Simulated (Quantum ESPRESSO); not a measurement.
## MgO (Periclase): pressure against volume, fitted and tested on a withheld row

The database entry behind the starting cell differs from later determinations by our own check (about 0.1 % long), so it need not match the best structure at ambient conditions.

System: MgO (Periclase), 1 Mg and 1 O in the cell, space group Fm-3m. From the study “MgO (Periclase): phonon deformation potentials, worked out”.

Method: DFT PBEsol, scalar-relativistic, plane waves, GBRV ultrasoft pseudopotentials (Quantum ESPRESSO 7.5). Settings shared by all rows: cutoff 55 Ry, 12×12×12 k-mesh, fixed occupations, SCF threshold 1.00e-12 Ry.

Each row is one run; the cell is scaled evenly and the fractional positions agree within 0.0002.

The table, with one value held back (times on 4 MPI ranks of Intel Xeon Platinum 8488C (Sapphire Rapids), shared host):

```csv
volume (Å³/atom),pressure (GPa),time
8.8027,10.96,4.9 s
9.0836,5.01,4.8 s
9.3646,-0.10,4.8 s
9.6455,?,4.8 s
9.9264,-8.25,5.2 s
```

Q: Fit the rows given and predict the pressure at volume = 9.6455 Å³/atom.

**Law.** The bulk modulus is B = −dP/d ln V, and it changes with volume, so the pressure is fitted as a parabola in u = ln(V/9.3646). In symbols, P = c0 + c1 u + c2 u², with pressure in GPa.

**Fit.** Least squares on 4 rows gives c0 = -0.11148, c1 = -158.656 and c2 = 326.134.

```csv
volume (Å³/atom),u,computed,fit,computed − fit
8.8027,-0.061878,10.96,10.955,0.005
9.0836,-0.030466,5.01,5.025,-0.015
9.3646,0,-0.10,-0.111,0.011
9.9264,0.058261,-8.25,-8.248,-0.002
```

At V = 9.3646, where u = 0, the slope gives B = −dP/d ln V = 159 GPa. The fit crosses zero pressure at u = -7.0e-4, V = 9.358 Å³/atom.

**Prediction.** At volume = 9.6455 Å³/atom, u = 0.029555, so the law predicts -4.516 GPa. The computed value is -4.48 GPa, 0.036 above the prediction (0.8 % of it). The row lies between fitted rows, so this is an interpolation.

[Host names and launcher messages were left out of these logs when they were recorded.]

[Logs are printed without paths, hosts, clocks, repeated set-up lines and the standing remarks that a program may print on its own settings, such as how far it seeks lower states.]

[Hosts, paths, dates, database ids (printed as entryN), source tags and the programs' standing remarks are cut or masked in the printed files.]
